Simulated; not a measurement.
# Band gap of CaSnO3 (R-3) from density functionals to GW, part 2 of 2

What gap does each level of theory give for CaSnO3 (R-3), and in what time?

Density functionals, hybrids and G0W0, plane waves, PAW. Known limits of the many-body steps: finite bands, screening cutoff and k mesh; no spin-orbit coupling in G0W0.

So far. Step 4 (HSE06 on the 4×4×4 mesh): Over mesh and listed points the gap is 5.028 eV, from k = (0.167, 0.333, -0.167) to k = Γ. The least direct gap found is 5.331 eV, at k = Γ. On the 4×4×4 mesh alone the same run gives 5.038 eV, so that mesh misses an edge of HSE06: 5.038 − 5.028 = +0.010 eV. HSE06 against LDA: 5.028 − 3.240 = +1.788 eV. The runs also differ in mesh (6×6×6 and 4×4×4), so how much of this comes from the functional alone is not known.

In doubt: masses and optical values from hybrid runs of this build are listed as unsure (step 6), which bears on the screening that GW takes from such a start.

## 6. G0W0@HSE06, 4×4×4 mesh, 853 empty bands, screening to 200 eV, hard PAW files

This step: G0W0 on HSE06, plane waves, PAW.

input.yaml

```yaml
crystal:
  lattice:
    - [2.7435189152, 1.5839713842, 5.0955018022]
    - [-2.7435189152, 1.5839713842, 5.0955018022]
    - [0.0, -3.1679427685, 5.0955018022]
  atoms:
    - { symbol: Ca, position: [0.633, 0.633, 0.633] }
    - { symbol: Ca, position: [0.367, 0.367, 0.367] }
    - { symbol: Sn, position: [0.8447, 0.8447, 0.8447] }
    - { symbol: Sn, position: [0.1553, 0.1553, 0.1553] }
    - { symbol: O, position: [0.8, 0.04, 0.447] }
    - { symbol: O, position: [0.04, 0.447, 0.8] }
    - { symbol: O, position: [0.447, 0.8, 0.04] }
    - { symbol: O, position: [0.2, 0.96, 0.553] }
    - { symbol: O, position: [0.96, 0.553, 0.2] }
    - { symbol: O, position: [0.553, 0.2, 0.96] }
kpoints:
  mp_grid: { grid: [4, 4, 4] }
hamiltonian:
  xc: hse06
  pseudopotentials: { kind: paw, source: dft }
scf:
  occupations: { method: fixed }
gw:
  n_empty_bands: 853
  ecut_chi: 200
  qp_bands: [v2, c2]
  qp_kpoints: band_edges
  screening: { model: contour_deformation }
```

Started as:

```
> dft run input.yaml --threads 3 --pin off --max-ram 64512MiB --backend cuda --events-out ev --progress --plain --runs-dir out --devices 1 --max-vram 24GiB  # rebuilt from the run's record
```

Numbers of over 12 decimals in the logs are rounded to 6 here.

The program printed:

```text
GPUs: using 1 of 1 available (devices: 1).
[...]
GPU FFT provider: cuFFT
GPU libraries: cuBLAS 13.8.2, cuFFT 12.4.0, cuSOLVER 12.3.4
Crystal: 10 atoms, lattice volume = 132.860 Å³
Basis set: ecut = 930 eV, 8575 PW (Γ)
Bands: 60, of which v1, the nominal top of the filled ones, is band 50 counted from 1 (49 counted from 0)
Symmetry: 6 space group operations
[...]
k-points: 14 of 64
[...]
1    51     13.5742   -11.5943    -3.5546   -15.7599  0.8498    14.1869    14.1852  root
     1    52     15.7707    -6.9031    -4.3664   -12.1595  0.8550    16.6662    16.6607  root
[...]
13    49      7.2704   -26.4817     3.6724   -22.3317  0.7983     6.7909     6.7928  root
    13    50      7.2704   -26.4817     3.6724   -22.3317  0.7983     6.7909     6.7928  root
    13    51     14.0143   -12.7606    -3.7816   -17.2704  0.8451    14.7451    14.7425  root
    13    52     15.7349    -9.4986    -3.7447   -13.8058  0.8490    16.2992    16.2974  root
[key lines of the parts left out:]
Free energy (F): -26504.807662 eV
Fermi energy:    7.456746 eV
```

The job ended after 7 min (1 × NVIDIA H100 80GB HBM3 (shared by 3 runs) with 3 threads of AMD EPYC 7R13 (Zen 3), shared host; peak memory 6.1 GiB).

This step gave:

```yaml
bands_summed: 903
rpa_eps_infinity_on_this_mesh_eigenvalues: 2.756, 3.017, 3.017
plane_waves_in_the_screening_matrix: 851
g0w0_gap_over_the_corrected_points: 6.039 eV
k_of_the_valence_top: 0, 0.25, 0.25
k_of_the_conduction_bottom: 0, 0, 0
starting_gap_on_the_mesh: 5.045 eV
z_at_the_valence_top: 0.7981
z_at_the_conduction_bottom: 0.8581
least_direct_g0w0_gap_over_the_corrected_points: 6.354 eV
```

Over all 14 irreducible mesh points the G0W0 gap is 6.039 eV, from k = (0.000, 0.250, 0.250) to k = Γ. The HSE06 gap of this run on the mesh is 5.045 eV. The two states that bound the G0W0 gap lie that far apart at the start, so the correction of the gap is 6.039 − 5.045 = +0.994 eV. G0W0@HSE06 against G0W0@LDA with 903 bands (a further run, in the table below): 6.039 − 5.238 = +0.801 eV, with the same mesh, files and cutoffs, and both edges at the same k points.

## 7. All levels together

Each gap is the least one over the points named; times are wall times on shared hosts, not benchmarks. A G0W0 time includes the run's own self-consistent start. Runs with listed points see these and the mesh alone, so an edge that moves elsewhere is missed. Rows marked * are further runs, not shown as steps, whose inputs differ from the G0W0 step on the same start in the columns given; solver thresholds can differ too.

```csv
level,mesh,"files, cutoff","bands summed, screening",points,gap (eV),valence top,conduction bottom,least direct gap (eV),time
LDA,6×6×6,"soft_2 PAW, 420 eV",-,mesh and path,3.240,"(0.167, 0.333, -0.167)",Γ,3.586,3 s
LDA+SOC,6×6×6,"soft_2 PAW, 420 eV",-,mesh and listed points,3.243,"(0.167, 0.333, -0.167)",Γ,3.583,8.8 s
HSE06,4×4×4,"soft_2 PAW, 420 eV",-,mesh and listed points,5.028,"(0.167, 0.333, -0.167)",Γ,5.331,30 s
G0W0@LDA*,4×4×4,"hard PAW, 930 eV","446, 120 eV",all 14 irreducible mesh points,5.094,"(0.000, 0.250, 0.250)",Γ,5.410,53 s
G0W0@LDA*,4×4×4,"hard PAW, 930 eV","903, 200 eV",all 14 irreducible mesh points,5.238,"(0.000, 0.250, 0.250)",Γ,5.544,2.1 min
G0W0@LDA,4×4×4,"hard PAW, 930 eV","1617, 300 eV",all 14 irreducible mesh points,5.308,"(0.000, 0.250, 0.250)",Γ,5.606,5 min
G0W0@HSE06,4×4×4,"hard PAW, 930 eV","903, 200 eV",all 14 irreducible mesh points,6.039,"(0.000, 0.250, 0.250)",Γ,6.354,7 min
```

## 8. Summary of results

```
LDA, over mesh and path                                           : 3.240 eV
LDA+SOC, over mesh and listed points                              : 3.243 eV
HSE06, over mesh and listed points                                : 5.028 eV
G0W0@LDA (1617 bands, 4×4×4), over all 14 irreducible mesh points : 5.308 eV
G0W0@HSE06, over all 14 irreducible mesh points                   : 6.039 eV
known limits                                                      : finite bands, screening cutoff and k mesh; no spin-orbit coupling in G0W0
```

What this shows: The rows run from 3.240 eV (LDA) to 6.039 eV (G0W0@HSE06). They differ in mesh, files, plane-wave cutoff, bands and screening cutoff of G0W0 and the points over which the gap was sought as well as in level, so only pairs that share these are like for like. LDA+SOC against LDA: 3.243 − 3.240 = +0.003 eV, with the same mesh, set of files (read in its fully relativistic form for the spin-orbit run) and cutoff, and both edges at the same k points. The spin-orbit run sees mesh and listed points alone, so its gap is an upper bound: the coupling can move an edge off these points, and the change over the zone, its sign included where it is small, is not known. G0W0@HSE06 against G0W0@LDA with 903 bands: 6.039 − 5.238 = +0.801 eV, with the same mesh, files and cutoffs, and both edges at the same k points. G0W0@LDA (1617 bands, 4×4×4) moves the gap of its own start on the mesh by 5.308 − 3.271 = +2.037 eV, with other states at the edges (they lie 3.281 eV apart at the start). Over mesh and path, LDA puts the valence top at k = (0.167, 0.333, -0.167), where no G0W0 correction was computed. The G0W0 gap over the whole zone is therefore not known from this run; at its settings it can only be equal to or under the 5.308 eV found, and no correction is carried over from another point. For the start itself the gap is 3.240 eV over mesh and path and 3.271 eV on the mesh of the G0W0 run, in runs that differ in mesh (6×6×6 and 4×4×4), files (soft_2 PAW and hard PAW) and plane-wave cutoff (420 eV and 930 eV). G0W0@HSE06 moves the gap of its own start on the mesh by 6.039 − 5.045 = +0.994 eV, between the same two levels. Over mesh and listed points, HSE06 puts the valence top at k = (0.167, 0.333, -0.167), where no G0W0 correction was computed. The G0W0 gap over the whole zone is therefore not known from this run; at its settings it can only be equal to or under the 6.039 eV found, and no correction is carried over from another point. For the start itself the gap is 5.028 eV over mesh and listed points and 5.045 eV on the mesh of the G0W0 run, in runs that differ in files (soft_2 PAW and hard PAW) and plane-wave cutoff (420 eV and 930 eV). What spin-orbit coupling does to the G0W0 levels was not computed, so no sum with the G0W0 gap is formed. For G0W0@LDA: from 446 bands and 120 eV to 1617 bands and 300 eV the gap moves by 5.308 − 5.094 = +0.214 eV (rung by rung 5.094, 5.238, 5.308 eV); bands and screening cutoff rise together, so their parts are not told apart. A line in one over the bands through the two highest rungs gives 5.308 + (5.308 − 5.238) × 903 / (1617 − 903) = 5.397 eV, and through the pair below 5.238 + (5.238 − 5.094) × 446 / (903 − 446) = 5.379 eV. The two agree within 0.03 eV and the same two states bound the gap in each rung, so 5.397 eV is taken as an estimate of the limit on this mesh. The other G0W0 rows are shown at one basis each (903 bands), so their distance from the limit is not known here. The G0W0 runs are scalar-relativistic. No pair of G0W0 runs that differ in the mesh alone is shown (4×4×4 is a supercell whose nearest images lie 22 Å apart), so the error from the mesh is not known here. G0W0 is shown with one set of atomic data (hard PAW), so the error from the files is not known here.

[Paths, hosts, dates, memory and timing lines, banners, echoed tables and standing remarks are left out of the program output.]

[Logs are printed without paths, hosts, clocks, repeated set-up lines and the standing remarks that a program may print on its own settings, such as how far it seeks lower states.]

[Runs of the session that timed out or met a known fault of the program may be left out.]

[Cells called generated may have been cut or substituted from an entry of the Crystallography Open Database or the Materials Project.]

[Hosts, paths, dates, database ids (printed as entryN), source tags and the programs' standing remarks are cut or masked in the printed files.]

[Where an RPA ε∞ is given, it is that of the G0W0 mesh and is not shown converged in it. Names of k-points follow the symmetry that the program found, which can be lower than the space group named. Band edges on a path are those of the sampled points; other points can move an edge, and change direct to indirect where valleys lie close.]

[Hybrid gaps are those of their k-mesh and are not shown converged in it.]
